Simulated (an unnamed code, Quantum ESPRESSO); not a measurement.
## Equation of state of rock salt CaO

How stiff is rock salt CaO under hydrostatic load? Each row scales the relaxed cell evenly and relaxes the atoms. The phase is followed to these pressures whether or not it stays the stable one.

Calculated with the unnamed code, PBEsol, PAW files of the set soft_1, cutoff 600 eV, Fermi–Dirac smearing 0.02 eV, k-mesh 10×10×10, no spin polarisation, no spin-orbit coupling.

Reference cell, relaxed at zero pressure with PBEsol (Fm-3m): a = 3.3706 Å, b = 3.3706 Å, c = 3.3706 Å, α = 60.00°, β = 60.00°, γ = 60.00°.

```
atom       x       y       z
  Ca  0.0000  0.0000  0.0000
   O  0.5000  0.5000  0.5000
```

| V (Å³/atom) | V/V0 | P (GPa) | E − E0 (meV/atom) |
| --- | --- | --- | --- |
| 12.9973 | 0.9600 | 5.155 | 8.4 |
| 13.2680 | 0.9800 | 2.437 | 2.0 |
| 13.8096 | 1.0200 | −2.188 | 1.9 |
| 14.0804 | 1.0400 | −4.154 | 7.3 |
| 14.3511 | 1.0600 | −5.919 | 15.8 |

V0 = 13.5388 Å³ an atom, where the residual pressure P0 is 0.000 GPa. **Question.** Fit the Birch–Murnaghan law and give the pressure and the energy at V = 12.7265 Å³ an atom, a row left out above.

With the Eulerian strain f = ½[(V0/V)^(2/3) − 1] and F = (P − P0)/[3f(1 + 2f)^(5/2)], the third-order law is the line F = B0 + (3/2) B0 (B′ − 4) f.

| f | F (GPa) |
| --- | --- |
| 0.01379 | 116.39 |
| 0.00678 | 115.84 |
| −0.00656 | 114.94 |
| −0.01291 | 114.54 |
| −0.01905 | 114.13 |

A straight line through the 5 rows: the means are −0.00359 for f and 115.17 for F, Σ(Δx)² = 0.0007443 and ΣΔxΔy = 0.05078, so the slope is 0.05078/0.0007443 = 68.232 and the intercept 115.17 − (68.232)(−0.00359) = 115.41.

Hence B0 = 115.4 GPa and B′ = 4 + (68.2)/(1.5 × 115.4) = 4.39. For the withheld volume f = 0.02106, F = 116.85 GPa and P = 8.18 GPa, an extrapolation past the fitted rows. The run itself gives 8.18 GPa, so the estimate misses by 0.00 GPa, a rounding's worth.

Integrating the same law gives E − E0 = (9/2) B0 V0 f²[1 + (B′ − 4) f] + P0(V0 − V), with 1 GPa Å³ = 6.2415 meV: 19.6 meV an atom. The run itself gives 19.6 meV, so the estimate misses by 0.0 meV, a rounding's worth.

The same fit over all rows at other levels or in other programs gives B0 = 116 GPa with PBEsol (Quantum ESPRESSO, GBRV).

Measured volume: 13.917 Å³ an atom (doi:10.1039/b820173k, 298 K), so V0 is −2.7 % off. A stiffness follows the volume as d ln B/d ln V = −B′, which moves B0 by about −11 % when it is taken at the measured volume.

The calculation is for a static lattice, while measurements hold thermal and zero-point motion.

Wall times in the study that this comes from, which may hold more runs than are used here (PBEsol, CaO, 2 atoms, k-mesh 10×10×10), on shared hosts:

| program | run | cutoff | hardware | runs | wall time |
| --- | --- | --- | --- | --- | --- |
| unnamed code | cell relaxation | 600 eV | 8 threads of Arm Neoverse V1 | 1 | 2 s |
| unnamed code | relaxation of atoms and bands | 600 eV | 8 threads of Arm Neoverse V1 | 7 | 1 to 1.6 s each |

[Logs are printed without paths, hosts, clocks, repeated set-up lines and the standing remarks that a program may print on its own settings, such as how far it seeks lower states.]

[This study's Quantum ESPRESSO runs used version 7.5.]
